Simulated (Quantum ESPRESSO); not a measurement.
# AlAs (F-43m): potentials for phonons

Wanted: the same phonon run on AlAs (F-43m) at several levels.

Program: Quantum ESPRESSO 7.5. Level of theory: DFT LDA, scalar-relativistic, plane waves, GBRV ultrasoft pseudopotentials. Results are calculated unless marked as measured.

## Step 1: Starting point

It takes space group F-43m (No. 216, cubic). The conventional cell has a = 5.661 Å, b = 5.661 Å, c = 5.661 Å, α = 90.00°, β = 90.00°, γ = 90.00°. Nearest to Al lie 4 As at 2.45 Å. Nearest to As lie 4 Al at 2.45 Å. Farther neighbours are not listed.

## Step 2: A probe with smearing

Before anything dear is run, a loose run with smearing shows whether this is a metal and how far the cell is from rest.

The input, probe.in:

```
&CONTROL
  calculation = 'scf'
  prefix      = 'x'
  outdir      = './tmp'
  pseudo_dir  = './pseudo'
  tprnfor     = .true.
  tstress     = .true.
  verbosity   = 'high'
/
&SYSTEM
  ibrav       = 0
  nat         = 2
  ntyp        = 2
  ecutwfc     = 40.0
  ecutrho     = 240.0
  occupations = 'smearing'
  smearing    = 'gaussian'
  degauss     = 0.01
/
&ELECTRONS
  conv_thr         = 1.0d-07
  mixing_beta      = 0.7
  electron_maxstep = 100
/
ATOMIC_SPECIES
 Al     26.9815  Al.upf
 As     74.9216  As.upf
CELL_PARAMETERS angstrom
     0.000000000    2.830400000    2.830400000
     2.830400000    0.000000000    2.830400000
     2.830400000    2.830400000    0.000000000
ATOMIC_POSITIONS crystal
 Al     0.000000000   0.000000000   0.000000000
 As     0.250000000   0.250000000   0.250000000
K_POINTS automatic
 6 6 6 0 0 0
```

Started as:

```
OMP_NUM_THREADS=1 mpirun -n 4 pw.x -nk 4 -in probe.in > probe.out
```

What it wrote:

```text
[banners, grids, parts of the stress and lines that vanish by symmetry left out]
Program PWSCF v.7.5
     Message from routine setup:
     using ibrav=0 with symmetry is DISCOURAGED, use correct ibrav instead
[...]
kinetic-energy cutoff     =      40.0000  Ry
     charge density cutoff     =     240.0000  Ry
     scf convergence threshold =      1.0E-07
[...]
Exchange-correlation= SLA  PZ   NOGX NOGC
                           (   1   1   0   0   0   0   0)
[...]
24 Sym. Ops. (no inversion) found
[...]
(     0          1          0      )
                  (     0          0          1      )
[...]
( -0.0000000  1.0000000  0.0000000 )
                  ( -0.0000000  0.0000000  1.0000000 )
[...]
(     1          0         -1      )
                  (     0          0         -1      )
[...]
(  0.0000000  1.0000000 -0.0000000 )
[...]
(     1         -1          0      )
                  (     0         -1          0      )
[...]
(  0.0000000 -0.0000000  1.0000000 )
                  (  0.0000000 -1.0000000  0.0000000 )
[...]
number of k points=    16  Gaussian smearing, width (Ry)=  0.0100
[...]
End of self-consistent calculation
[...]
the Fermi energy is     5.3143 ev
!    total energy              =     -46.51731152 Ry
[...]
convergence has been achieved in   6 iterations
[...]
atom    1 type  1   force =     0.00000000   -0.00000000   -0.00000000
     atom    2 type  2   force =     0.00000000   -0.00000000   -0.00000000
[...]
Total force =     0.000000     Total SCF correction =     0.000000
[...]
total   stress  (Ry/bohr**3)                   (kbar)     P=       -9.53
[...]
XML data file, charge density, pseudopotentials, collected wavefunctions

   JOB DONE.
```

It took 2 s on 4 MPI ranks of Intel Xeon 6975P-C (Granite Rapids), shared host; 7 s of CPU time.

This step gave:

```yaml
volume_per_atom: 22.67 Å³
pressure: -0.953 GPa
gap_on_the_k_mesh: 1.327 eV
```

A gap of 1.3 eV opens on this mesh, so the crystal is taken as an insulator; the start stands at -0.95 GPa.

## Step 3: Relaxation

The relaxation runs at a cutoff a fifth above that of the response, since stress converges more slowly with the basis than frequencies do. Forces and stress are brought to rest with tight thresholds.

The input, relax.in:

```
&CONTROL
  calculation   = 'vc-relax'
  prefix        = 'x'
  outdir        = './tmp'
  pseudo_dir    = './pseudo'
  tprnfor       = .true.
  tstress       = .true.
  forc_conv_thr = 2.0d-05
  etot_conv_thr = 1.0d-07
  nstep         = 40
/
&SYSTEM
  ibrav       = 0
  nat         = 2
  ntyp        = 2
  ecutwfc     = 48
  ecutrho     = 288.0
  occupations = 'fixed'
  nbnd        = 6
/
&ELECTRONS
  conv_thr         = 1.0d-11
  mixing_beta      = 0.7
  electron_maxstep = 100
/
&IONS
/
&CELL
  press_conv_thr = 0.2
/
ATOMIC_SPECIES
 Al     26.9815  Al.upf
 As     74.9216  As.upf
CELL_PARAMETERS angstrom
     0.000000000    2.830400000    2.830400000
     2.830400000    0.000000000    2.830400000
     2.830400000    2.830400000    0.000000000
ATOMIC_POSITIONS crystal
 Al     0.000000000   0.000000000   0.000000000
 As     0.250000000   0.250000000   0.250000000
K_POINTS automatic
 8 8 8 0 0 0
```

Started as:

```
OMP_NUM_THREADS=1 mpirun -n 4 pw.x -nk 4 -in relax.in > relax.out
```

What it wrote:

```text
[banners, grids, parts of the stress and lines that vanish by symmetry left out]
[banner, memory and clock lines left out]
Program PWSCF v.7.5

[...]
kinetic-energy cutoff     =      48.0000  Ry
     charge density cutoff     =     288.0000  Ry
     scf convergence threshold =      1.0E-11
[...]
energy convergence thresh.=      1.0E-07
     force convergence thresh. =      2.0E-05
     press convergence thresh. =      2.0E-01
     Exchange-correlation= SLA  PZ   NOGX NOGC
                           (   1   1   0   0   0   0   0)
[...]
24 Sym. Ops. (no inversion) found
[...]
number of k points=    29
[...]
End of self-consistent calculation
[...]
highest occupied, lowest unoccupied level (ev):     4.6282    5.9606
!    total energy              =     -46.51821856 Ry
[...]
convergence has been achieved in  13 iterations
[...]
atom    1 type  1   force =     0.00000000   -0.00000000    0.00000000
     atom    2 type  2   force =     0.00000000    0.00000000    0.00000000
     Total force =     0.000000     Total SCF correction =     0.000000
[...]
total   stress  (Ry/bohr**3)                   (kbar)     P=       -9.63
[...]
number of bfgs steps    =   0
[...]
CELL_PARAMETERS (angstrom)
[...]
ATOMIC_POSITIONS (crystal)
Al              -0.0000000000        0.0000000000       -0.0000000000
As               0.2500000000        0.2500000000        0.2500000000
[...]
New effective cutoffs (rho, wfc):  287.97   48.15
[...]
End of self-consistent calculation
[...]
highest occupied, lowest unoccupied level (ev):     4.6747    5.9988
!    total energy              =     -46.51829880 Ry
[...]
convergence has been achieved in   6 iterations
[...]
atom    1 type  1   force =     0.00000000   -0.00000000   -0.00000000
     atom    2 type  2   force =    -0.00000000    0.00000000    0.00000000
     Total force =     0.000000     Total SCF correction =     0.000000
[...]
total   stress  (Ry/bohr**3)                   (kbar)     P=       -6.08
[...]
number of bfgs steps    =   1
[...]
CELL_PARAMETERS (angstrom)
[...]
ATOMIC_POSITIONS (crystal)
Al              -0.0000000000        0.0000000000       -0.0000000000
As               0.2500000000        0.2500000000        0.2500000000
[...]
New effective cutoffs (rho, wfc):  289.40   48.39
[...]
End of self-consistent calculation
[...]
highest occupied, lowest unoccupied level (ev):     4.7450    6.0566
!    total energy              =     -46.51834821 Ry
[...]
convergence has been achieved in   8 iterations
[...]
atom    1 type  1   force =     0.00000000   -0.00000000   -0.00000000
     atom    2 type  2   force =    -0.00000000    0.00000000    0.00000000
     Total force =     0.000000     Total SCF correction =     0.000000
[...]
total   stress  (Ry/bohr**3)                   (kbar)     P=       -0.61
[...]
number of bfgs steps    =   2
[...]
CELL_PARAMETERS (angstrom)
[...]
ATOMIC_POSITIONS (crystal)
[...]
New effective cutoffs (rho, wfc):  289.55   48.42
[...]
End of self-consistent calculation
[...]
highest occupied, lowest unoccupied level (ev):     4.7528    6.0630
!    total energy              =     -46.51834871 Ry
[...]
convergence has been achieved in   6 iterations
[...]
atom    1 type  1   force =     0.00000000    0.00000000    0.00000000
     atom    2 type  2   force =     0.00000000    0.00000000    0.00000000
     Total force =     0.000000     Total SCF correction =     0.000000
[...]
total   stress  (Ry/bohr**3)                   (kbar)     P=        0.01
[...]
number of bfgs steps    =   3
[...]
small trust_radius: resetting bfgs history
[...]
CELL_PARAMETERS (angstrom)
[...]
ATOMIC_POSITIONS (crystal)
[...]
New effective cutoffs (rho, wfc):  289.55   48.42
[...]
End of self-consistent calculation
[...]
highest occupied, lowest unoccupied level (ev):     4.7528    6.0629
!    total energy              =     -46.51834871 Ry
[...]
convergence has been achieved in   2 iterations
[...]
atom    1 type  1   force =    -0.00000000   -0.00000000    0.00000000
     atom    2 type  2   force =    -0.00000000   -0.00000000   -0.00000000
     Total force =     0.000000     Total SCF correction =     0.000000
[...]
total   stress  (Ry/bohr**3)                   (kbar)     P=        0.01
[...]
bfgs converged in   5 scf cycles and   4 bfgs steps
[...]
End of BFGS Geometry Optimization
     Final enthalpy           =     -46.5183487102 Ry
     File ./tmp/x.bfgs deleted, as requested
[...]
CELL_PARAMETERS (angstrom)
[...]
ATOMIC_POSITIONS (crystal)
Al              -0.0000000000        0.0000000000       -0.0000000000
As               0.2500000000        0.2500000000        0.2500000000
[...]
Final scf calculation at the relaxed structure.
[...]
kinetic-energy cutoff     =      48.0000  Ry
     charge density cutoff     =     288.0000  Ry
     scf convergence threshold =      1.0E-13
[...]
press convergence thresh. =      2.0E-01
     Exchange-correlation= SLA  PZ   NOGX NOGC
                           (   1   1   0   0   0   0   0)
[...]
24 Sym. Ops. (no inversion) found
[...]
number of k points=    29
[...]
End of self-consistent calculation
[...]
highest occupied, lowest unoccupied level (ev):     4.7528    6.0629
!    total energy              =     -46.51834633 Ry
[...]
convergence has been achieved in  13 iterations
[...]
atom    1 type  1   force =     0.00000000    0.00000000    0.00000000
     atom    2 type  2   force =    -0.00000000   -0.00000000   -0.00000000
     Total force =     0.000000     Total SCF correction =     0.000000
[...]
total   stress  (Ry/bohr**3)                   (kbar)     P=        0.01
[...]
XML data file, charge density, pseudopotentials, collected wavefunctions
```

Elapsed: 8.3 s, on 4 MPI ranks.

Relaxation path:

```
step  energy less that of the first step (eV)  largest force (eV/Å)  pressure (GPa)  volume (Å³)
   1                                   0.0000                0.0000           -0.96        45.35
   2                                  -0.0011                0.0000           -0.61        45.13
   3                                  -0.0018                0.0000           -0.06        44.80
   4                                  -0.0018                0.0000            0.00        44.76
   5                                  -0.0018                0.0000            0.00        44.76
   6                                  -0.0017                0.0000            0.00        44.76
```

```
conventional cell, symmetrised  before  after  change
                         a (Å)   5.661  5.636  -0.4 %
                         b (Å)   5.661  5.636  -0.4 %
                         c (Å)   5.661  5.636  -0.4 %
              volume (Å³/atom)   22.67  22.38  -1.3 %
```

Final coordinates:

```xyz
2
Lattice="0.0000 2.8181 2.8181 2.8181 0.0000 2.8181 2.8181 2.8181 0.0000" Properties=species:S:1:pos:R:3 pbc="T T T"
Al    0.0000    0.0000    0.0000
As    1.4090    1.4090    1.4090
```

The last row of the table of steps is pw.x's closing run on a basis chosen anew for the final cell, so its energy can jump.

Read from the output:

```yaml
volume_per_atom: 22.38 Å³
pressure: 0.001 GPa
gap_on_the_k_mesh: 1.310 eV
```

The volume changes by -1.3 % from the cell with which this run began.

## Step 4: Self-consistent run for the response

The response is built on this ground state, so it is converged far tighter than an energy would need. With a gap, occupations are fixed, which also allows the response to an electric field.

The input, scf.in:

```
&CONTROL
  calculation = 'scf'
  prefix      = 'x'
  outdir      = './tmp'
  pseudo_dir  = './pseudo'
  tprnfor     = .true.
  tstress     = .true.
/
&SYSTEM
  ibrav       = 0
  nat         = 2
  ntyp        = 2
  ecutwfc     = 40.0
  ecutrho     = 240.0
  occupations = 'fixed'
  nbnd        = 6
/
&ELECTRONS
  conv_thr         = 1.0d-12
  mixing_beta      = 0.7
  electron_maxstep = 100
/
ATOMIC_SPECIES
 Al     26.9815  Al.upf
 As     74.9216  As.upf
CELL_PARAMETERS angstrom
     0.000000000    2.818054962    2.818054962
     2.818054962    0.000000000    2.818054962
     2.818054962    2.818054962    0.000000000
ATOMIC_POSITIONS crystal
 Al     0.000000000   0.000000000   0.000000000
 As     0.250000000   0.250000000   0.250000000
K_POINTS automatic
 8 8 8 0 0 0
```

Started as:

```
OMP_NUM_THREADS=1 mpirun -n 4 pw.x -nk 4 -in scf.in > scf.out
```

What it wrote:

```text
[banners, grids, parts of the stress and lines that vanish by symmetry left out]
[banner, memory and clock lines left out]
Program PWSCF v.7.5

[...]
kinetic-energy cutoff     =      40.0000  Ry
     charge density cutoff     =     240.0000  Ry
     scf convergence threshold =      1.0E-12
[...]
Exchange-correlation= SLA  PZ   NOGX NOGC
                           (   1   1   0   0   0   0   0)
[...]
24 Sym. Ops. (no inversion) found
[...]
number of k points=    29
[...]
End of self-consistent calculation
[...]
highest occupied, lowest unoccupied level (ev):     4.7531    6.0632
!    total energy              =     -46.51829279 Ry
[...]
convergence has been achieved in  10 iterations
[...]
atom    1 type  1   force =    -0.00000000   -0.00000000    0.00000000
     atom    2 type  2   force =     0.00000000   -0.00000000   -0.00000000
     Total force =     0.000000     Total SCF correction =     0.000000
[...]
total   stress  (Ry/bohr**3)                   (kbar)     P=       -0.07
[...]
XML data file, charge density, pseudopotentials, collected wavefunctions
```

The job ended after 2.5 s (4 MPI ranks).

This step gave:

```yaml
pressure: -0.007000 GPa
```

The cell stands at -0.0070 GPa, close enough for phonons.

[end of part 1 of 3]

[Host names and launcher messages were left out of these logs when they were recorded.]

[Logs are printed without paths, hosts, clocks, repeated set-up lines and the standing remarks that a program may print on its own settings, such as how far it seeks lower states.]

[Hosts, paths, dates, database ids (printed as entryN), source tags and the programs' standing remarks are cut or masked in the printed files.]
